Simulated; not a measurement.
# Preparing Li9S3N (Pm-3m) as a host crystal

Aim: the runs on the perfect crystal Li9S3N (Pm-3m) that a defect calculation needs first.

Method: plane-wave PAW DFT, PBEsol; single point of the host's primitive cell on a dense mesh, in the first sound run; inputs show where later runs differ.

## 1. Starting point

The structure is cubic, space group Pm-3m (No. 221). Conventional cell: a = 5.455 Å, b = 5.455 Å, c = 5.455 Å, α = 90.00°, β = 90.00°, γ = 90.00°. Nearest to Li lie 1 N at 2.05 Å and 3 Li at 2.37 Å and 3 S at 2.48 Å. Nearest to Li lie 8 Li at 2.67 Å and 6 S at 2.73 Å. Nearest to S lie 10 Li at 2.48 to 2.73 Å. Nearest to N lie 8 Li at 2.05 Å. Farther neighbours and most contacts between anions are not listed.

## 2. Primitive cell on a dense mesh

A dense mesh gives the host's converged energy, against which the supercell's sampling is tested.

File dense/input.yaml:

```yaml
crystal:
  lattice:
    - [5.4547280184, 0.0, 0.0]
    - [0.0, 5.4547280184, 0.0]
    - [0.0, 0.0, 5.4547280184]
  atoms:
    - { symbol: Li, position: [0.7830372633, 0.2169627367, 0.7830372633] }
    - { symbol: Li, position: [0.2169627367, 0.2169627367, 0.2169627367] }
    - { symbol: Li, position: [0.7830372633, 0.7830372633, 0.7830372633] }
    - { symbol: Li, position: [0.2169627367, 0.7830372633, 0.2169627367] }
    - { symbol: Li, position: [0.7830372633, 0.2169627367, 0.2169627367] }
    - { symbol: Li, position: [0.7830372633, 0.7830372633, 0.2169627367] }
    - { symbol: Li, position: [0.5, 0.5, 0.5] }
    - { symbol: Li, position: [0.2169627367, 0.7830372633, 0.7830372633] }
    - { symbol: Li, position: [0.2169627367, 0.2169627367, 0.7830372633] }
    - { symbol: S, position: [0.5, 0.5, 0.0] }
    - { symbol: S, position: [0.0, 0.5, 0.5] }
    - { symbol: S, position: [0.5, 0.0, 0.5] }
    - { symbol: "N", position: [0.0, 0.0, 0.0] }
basis:
  ecutwfc: 420
  xc_grid: 2
hamiltonian:
  xc: pbesol
kpoints:
  mp_grid: { grid: [5, 5, 5] }
scf:
  occupations: { method: fermi_dirac, width: 0.01 }
  max_iter: 80
```

Launch:

```console
dft run input.yaml --threads 4 --pin off --max-ram 7536MiB --backend cpu --events-out ev --progress --plain --runs-dir out
```

Numbers of over 12 decimals in the logs are rounded to 6 here.

Output:

```text
Engine: dft, x86_64-unknown-linux-gnu
Pseudopotentials: kind: paw
Pseudopotential: Li, paw, valence charge 3, recommended cutoff 420 eV (normal), Li.paw
Pseudopotential: S, paw, valence charge 6, recommended cutoff 420 eV (normal), S.paw
Pseudopotential: N, paw, valence charge 5, recommended cutoff 420 eV (normal), N.paw
Functional definition: PBEsol
  exchange = pbesol_x
  correlation = pbesol_c
Crystal: 13 atoms, lattice volume = 162.300 Å³
Basis set: ecut = 420 eV, 3191 PW (Γ), exchange–correlation on 80×80×80 points (8 copies of the dense FFT grid, shifted against one another)
Bands: 38, of which v1, the nominal top of the filled ones, is band 25 counted from 1 (24 counted from 0)
Symmetry: 48 space group operations
Space group: Pm-3m (ITA 221), of the structure as read, at distance tolerance 5.5e-5 Å
k-points: 10 of 125
Non-local potential: Li, projectors of the file, l = 0: 3, l = 1: 2, l = 2: 1
Non-local potential: S, projectors of the file, l = 0: 2, l = 1: 2, l = 2: 2
Non-local potential: N, projectors of the file, l = 0: 2, l = 1: 2, l = 2: 1
PAW form: soft (Blöchl's): semilocal exchange-correlation on the pseudo side does not see the compensation charge
PAW frozen core: S, regenerated for the run's functional, and the local potential with it (the file was generated under x = pbe(κ = 0.804, μ = 0.219515), c = pbe(β = 0.066725))
PAW frozen core: N, regenerated for the run's functional, and the local potential with it (the file was generated under x = pbe(κ = 0.804, μ = 0.219515), c = pbe(β = 0.066725))
PAW one-centre angular grid: Li, 110 points (default); XC on 64 Gauss nodes
PAW one-centre angular grid: S, 110 points (default); XC on 64 Gauss nodes
PAW one-centre angular grid: N, 110 points (default); XC on 64 Gauss nodes
Initial density: superposition of atomic densities (neutral atoms: chi_scale 0, normalization atom), corrected by the library's trained network
Initial wavefunctions: pseudopotential atomic-orbital guess
Functional: x = pbesol(κ = 0.804, μ = 0.123457), c = pbesol(β = 0.046)
SCF iter   1: F=—  HF=-4874.027602 eV  |F-HF|=—  |Δ(HF+E_count)|=         —  Δρ=5.75e-3  dr2=7.21e-2  ethr=1.77e-3  ⟨swp⟩=8.9  Hψ=2112  notcnv=0  defer=4
preconditioner: auto → Resta (q_TF=auto, 2.242 Å⁻¹)  ε∞=3.5  [insulator: Δε(μ)=2.255 eV  Ē_g=10.339 eV  σ=0.010 eV  W_gap=1.00  n_scr=26 (ndim 8)  ℏωp=16.5 eV  f_vac=0.000  D(μ)=0.00/eV (n_scr^D=0)  ε∞_Penn≈3.5]
SCF iter   2: F=—  HF=-4874.007653 eV  |F-HF|=—  |Δ(HF+E_count)|=   1.99e-2  Δρ=2.21e-3  dr2=1.22e-2  ethr=1.44e-4  ⟨swp⟩=2.0  Hψ=527  notcnv=0  defer=65
SCF iter   3: F=—  HF=-4874.003948 eV  |F-HF|=—  |Δ(HF+E_count)|=   3.70e-3  Δρ=4.28e-4  dr2=4.78e-4  ethr=2.43e-5  ⟨swp⟩=2.0  Hψ=465  notcnv=0  defer=13
automatic band count: iteration 3 solves 31 bands in place of 38: the levels show a gap, and the empty bands left out lie too high to hold charge; the band table lists the bands solved (type scf.n_extra_bands for more)
SCF iter   4: F=—  HF=-4874.003857 eV  |F-HF|=—  |Δ(HF+E_count)|=   9.14e-5  Δρ=8.03e-5  dr2=2.10e-5  ethr=9.56e-7  ⟨swp⟩=2.2  Hψ=461  notcnv=0  defer=13
SCF iter   5: F=—  HF=-4874.003882 eV  |F-HF|=—  |Δ(HF+E_count)|=   2.48e-5  Δρ=1.66e-5  dr2=6.30e-7  ethr=4.19e-8  ⟨swp⟩=2.0  Hψ=517  notcnv=0  defer=13
SCF iter   6: F=-4874.003882 eV  HF=-4874.003882 eV  |F-HF|=1.38e-9  |Δ(HF+E_count)|=   8.61e-9  Δρ=2.18e-6  dr2=6.52e-9  ethr=3.25e-10  ⟨swp⟩=3.0  Hψ=664  notcnv=0
SCF 1 converged in 6 iterations: F = -4874.003882 eV  dr2 = 6.52e-9
  greatest PAW one-centre occupation: 1.000 electrons in one spin orbital (limit 2), on the Li atom at site 8 (counted from 0), in its partial waves of l = 0
SCF converged after 6 iterations
Free energy (F): -4874.003882 eV
Harris-Foulkes:  -4874.003882 eV  (|F-HF|=1.38e-9)
Internal energy: -4874.003882 eV  (E = F + TS)
E sigma→0 (E₀):  -4874.003882 eV
Fermi energy:    4.869854 eV
--- Per-component energies (eV) ---
  E_band       = -743.187391
  E_kinetic    = 656.770340
  E_local      = -1589.579361  (includes V_loc(G=0)·N_el)
  E_nonlocal   = -166.897357
  E_hartree    = 483.298009
  E_xc         = -450.125751
  E_vxc        = -471.044491  (∫ρ·V_xc dr)
  E_paw        = -2051.347200  (= ΣΔE_a)
  E_vpaw       = -139.033575  (= ΣTr[D̂ρ^β])
  E_aug_tail   = 0.000258  (compensation charges beyond the density's cutoff)
  E_ewald      = -1756.336767
  E_core_change = 0.213947  (= ΣΔE_core)
  E_smearing   = -0.000000  (= −TS)
  E_closure    = 0.000000  (closes the sum)
  Σ components = -4874.003882   (vs F -4874.003882, Δ=0.00e0)
```

Wall time 2.6 s (4 threads of Intel Xeon Platinum 8488C (Sapphire Rapids), shared host); peak memory 0.56 GiB; 3.5 s of CPU time.

In the SCF lines HF is the Harris–Foulkes energy and dr2 the Hartree energy of the density residual, in eV; the loop may stop once dr2 is under the threshold and the program's other checks hold. Hψ counts applications of the Hamiltonian.

## 3. Self-consistent run

This step: plane-wave PAW DFT, PBEsol; single point of the defect-free supercell, a test of its k-points.

System of this step: Li9S3N (Pm-3m). The cell holds 78 atoms: 54 Li, 18 S and 6 N. Cell: a = 12.197 Å, b = 7.714 Å, c = 10.909 Å, α = 90.0°, β = 90.0°, γ = 108.4°.

File pristine.sampling/input.yaml:

```yaml
crystal:
  lattice:
    - [10.9094560367, 5.4547280184, 0.0]
    - [-5.4547280184, 5.4547280184, 0.0]
    - [0.0, 0.0, 10.9094560367]
  atoms:
    - { symbol: Li, position: [0.0, 0.2169627367, 0.3915186316] }
    - { symbol: Li, position: [0.3333333333, 0.8836294034, 0.3915186316] }
    - { symbol: Li, position: [0.6666666667, 0.55029607, 0.3915186316] }
    - { symbol: Li, position: [0.1446418244, 0.0723209122, 0.1084813684] }
    - { symbol: Li, position: [0.4779751577, 0.7389875789, 0.1084813684] }
    - { symbol: Li, position: [0.8113084911, 0.4056542455, 0.1084813684] }
    - { symbol: Li, position: [0.1886915089, 0.5943457545, 0.3915186316] }
    - { symbol: Li, position: [0.5220248423, 0.2610124211, 0.3915186316] }
    - { symbol: Li, position: [0.8553581756, 0.9276790878, 0.3915186316] }
    - { symbol: Li, position: [0.0, 0.7830372633, 0.1084813684] }
    - { symbol: Li, position: [0.3333333333, 0.44970393, 0.1084813684] }
    - { symbol: Li, position: [0.6666666667, 0.1163705966, 0.1084813684] }
    - { symbol: Li, position: [0.0, 0.2169627367, 0.1084813684] }
    - { symbol: Li, position: [0.3333333333, 0.8836294034, 0.1084813684] }
    - { symbol: Li, position: [0.6666666667, 0.55029607, 0.1084813684] }
    - { symbol: Li, position: [0.1886915089, 0.5943457545, 0.1084813684] }
    - { symbol: Li, position: [0.5220248423, 0.2610124211, 0.1084813684] }
    - { symbol: Li, position: [0.8553581756, 0.9276790878, 0.1084813684] }
    - { symbol: Li, position: [0.0, 0.5, 0.25] }
    - { symbol: Li, position: [0.3333333333, 0.1666666667, 0.25] }
    - { symbol: Li, position: [0.6666666667, 0.8333333333, 0.25] }
    - { symbol: Li, position: [0.0, 0.7830372633, 0.3915186316] }
    - { symbol: Li, position: [0.3333333333, 0.44970393, 0.3915186316] }
    - { symbol: Li, position: [0.6666666667, 0.1163705966, 0.3915186316] }
    - { symbol: Li, position: [0.1446418244, 0.0723209122, 0.3915186316] }
    - { symbol: Li, position: [0.4779751577, 0.7389875789, 0.3915186316] }
    - { symbol: Li, position: [0.8113084911, 0.4056542455, 0.3915186316] }
    - { symbol: S, position: [0.0, 0.5, 0.0] }
    - { symbol: S, position: [0.3333333333, 0.1666666667, 0.0] }
    - { symbol: S, position: [0.6666666667, 0.8333333333, 0.0] }
    - { symbol: S, position: [0.1666666667, 0.3333333333, 0.25] }
    - { symbol: S, position: [0.5, 0.0, 0.25] }
    - { symbol: S, position: [0.8333333333, 0.6666666667, 0.25] }
    - { symbol: S, position: [0.1666666667, 0.8333333333, 0.25] }
    - { symbol: S, position: [0.5, 0.5, 0.25] }
    - { symbol: S, position: [0.8333333333, 0.1666666667, 0.25] }
    - { symbol: "N", position: [0.0, 0.0, 0.0] }
    - { symbol: "N", position: [0.3333333333, 0.6666666667, 0.0] }
    - { symbol: "N", position: [0.6666666667, 0.3333333333, 0.0] }
    - { symbol: Li, position: [0.0, 0.2169627367, 0.8915186316] }
    - { symbol: Li, position: [0.3333333333, 0.8836294034, 0.8915186316] }
    - { symbol: Li, position: [0.6666666667, 0.55029607, 0.8915186316] }
    - { symbol: Li, position: [0.1446418244, 0.0723209122, 0.6084813684] }
    - { symbol: Li, position: [0.4779751577, 0.7389875789, 0.6084813684] }
    - { symbol: Li, position: [0.8113084911, 0.4056542455, 0.6084813684] }
    - { symbol: Li, position: [0.1886915089, 0.5943457545, 0.8915186316] }
    - { symbol: Li, position: [0.5220248423, 0.2610124211, 0.8915186316] }
    - { symbol: Li, position: [0.8553581756, 0.9276790878, 0.8915186316] }
    - { symbol: Li, position: [0.0, 0.7830372633, 0.6084813684] }
    - { symbol: Li, position: [0.3333333333, 0.44970393, 0.6084813684] }
    - { symbol: Li, position: [0.6666666667, 0.1163705966, 0.6084813684] }
    - { symbol: Li, position: [0.0, 0.2169627367, 0.6084813684] }
    - { symbol: Li, position: [0.3333333333, 0.8836294034, 0.6084813684] }
    - { symbol: Li, position: [0.6666666667, 0.55029607, 0.6084813684] }
    - { symbol: Li, position: [0.1886915089, 0.5943457545, 0.6084813684] }
    - { symbol: Li, position: [0.5220248423, 0.2610124211, 0.6084813684] }
    - { symbol: Li, position: [0.8553581756, 0.9276790878, 0.6084813684] }
    - { symbol: Li, position: [0.0, 0.5, 0.75] }
    - { symbol: Li, position: [0.3333333333, 0.1666666667, 0.75] }
    - { symbol: Li, position: [0.6666666667, 0.8333333333, 0.75] }
    - { symbol: Li, position: [0.0, 0.7830372633, 0.8915186316] }
    - { symbol: Li, position: [0.3333333333, 0.44970393, 0.8915186316] }
    - { symbol: Li, position: [0.6666666667, 0.1163705966, 0.8915186316] }
    - { symbol: Li, position: [0.1446418244, 0.0723209122, 0.8915186316] }
    - { symbol: Li, position: [0.4779751577, 0.7389875789, 0.8915186316] }
    - { symbol: Li, position: [0.8113084911, 0.4056542455, 0.8915186316] }
    - { symbol: S, position: [0.0, 0.5, 0.5] }
    - { symbol: S, position: [0.3333333333, 0.1666666667, 0.5] }
    - { symbol: S, position: [0.6666666667, 0.8333333333, 0.5] }
    - { symbol: S, position: [0.1666666667, 0.3333333333, 0.75] }
    - { symbol: S, position: [0.5, 0.0, 0.75] }
    - { symbol: S, position: [0.8333333333, 0.6666666667, 0.75] }
    - { symbol: S, position: [0.1666666667, 0.8333333333, 0.75] }
    - { symbol: S, position: [0.5, 0.5, 0.75] }
    - { symbol: S, position: [0.8333333333, 0.1666666667, 0.75] }
    - { symbol: "N", position: [0.0, 0.0, 0.5] }
    - { symbol: "N", position: [0.3333333333, 0.6666666667, 0.5] }
    - { symbol: "N", position: [0.6666666667, 0.3333333333, 0.5] }
basis:
  ecutwfc: 420
  xc_grid: 2
hamiltonian:
  xc: pbesol
kpoints:
  mp_grid: { grid: [1, 1, 1] }
scf:
  occupations: { method: fermi_dirac, width: 0.01 }
  max_iter: 80
```

Output:

```text
[...]
Crystal: 78 atoms, lattice volume = 973.802 Å³
Basis set: ecut = 420 eV, 19067 PW (Γ), exchange–correlation on 180×108×150 points (8 copies of the dense FFT grid, shifted against one another)
Bands: 228, of which v1, the nominal top of the filled ones, is band 150 counted from 1 (149 counted from 0)
Symmetry: 48 space group operations
[...]
k-points: 1
[...]
SCF iter   1: F=—  HF=-29241.120302 eV  |F-HF|=—  |Δ(HF+E_count)|=         —  Δρ=4.46e-3  dr2=1.79e-1  ethr=1.77e-3  ⟨swp⟩=7.0  Hψ=1100  notcnv=0  defer=32
[...]
SCF iter   6: F=-29241.045215 eV  HF=-29241.045215 eV  |F-HF|=3.58e-8  |Δ(HF+E_count)|=   2.09e-7  Δρ=2.90e-6  dr2=1.13e-7  ethr=3.25e-10  ⟨swp⟩=2.0  Hψ=327  notcnv=0
SCF 1 converged in 6 iterations: F = -29241.045215 eV  dr2 = 1.13e-7
[...]
SCF converged after 6 iterations
Free energy (F): -29241.045215 eV
[...]
Internal energy: -29241.045215 eV  (E = F + TS)
E sigma→0 (E₀):  -29241.045215 eV
Fermi energy:    4.911698 eV
[...]
```

The job ended after 2.1 s (4 threads; peak memory 1.1 GiB; 7.2 s of CPU time).

Numbers from this step:

```
energy over dense mesh : 0.03818 eV/atom
```

[end of part 1 of 3]

[Logs are printed without paths, hosts, clocks, repeated set-up lines and the standing remarks that a program may print on its own settings, such as how far it seeks lower states.]

[Hosts, paths, dates, database ids (printed as entryN), source tags and the programs' standing remarks are cut or masked in the printed files.]

[Runs of the host that timed out are not shown.]

[For some hosts the program warned that the k-mesh of the response run may be too coarse for force constants and the static dielectric constant; such warnings are not always shown.]
